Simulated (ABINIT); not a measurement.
An input for ABINIT 10.8.3 (LiF (P6_3mc)):

```
acell 3*1.0 Angstrom
rprim 
  3.060939817494 -0.000000000024 0.000000000000
  -1.530469908727 2.650851641417 0.000000000000
  0.000000000000 0.000000000000 4.807324570000
ntypat 2
znucl 3 9
natom 4
typat 1 1 2 2
xred 
  0.333333333333 0.666666666667 0.381154260000
  0.666666666667 0.333333333333 0.881154260000
  0.333333333333 0.666666666667 0.993843740000
  0.666666666667 0.333333333333 0.493843740000
pp_dirpath "pseudos"
pseudos "Li.upf, F.upf"
ecut 36
ngkpt 3 3 2
nshiftk 1
shiftk 0 0 0
kptopt 1
chksymbreak 0
irdden 1
istwfk *1
nband 81
prtvol 0
optdriver 6
gwr_task "HDIAGO"
paral_kgb 0
occopt 1
indata_prefix "in"
outdata_prefix "out"
tmpdata_prefix "tmp"
```

```sh
OMP_NUM_THREADS=1 mpirun -n 4 abinit run.abi > log
```

Q: How long will it take on 4 MPI ranks of Arm Neoverse V2, shared host, and how much memory?

It took 27 s; on shared hardware allow 14 s to 55 s. Peak host memory was 1.8 GiB.

[Paths, hosts, dates, memory and timing lines, banners, echoed tables and standing remarks are left out of the program output.]

[Logs are printed without paths, hosts, clocks, repeated set-up lines and the standing remarks that a program may print on its own settings, such as how far it seeks lower states.]

[Runs of the session that timed out or met a known fault of the program may be left out.]

[Hosts, paths, dates, database ids (printed as entryN), source tags and the programs' standing remarks are cut or masked in the printed files.]

[G0W0 gaps are taken among the corrected bands and points alone; a level outside them can change the order at an edge.]

[Where the unnamed code stands beside ABINIT at settings called matched, ABINIT's density can come from a denser mesh and the files from another edition; pairs whose starting gaps differed by over 0.03 eV were left out, so agreement reads better than it is.]
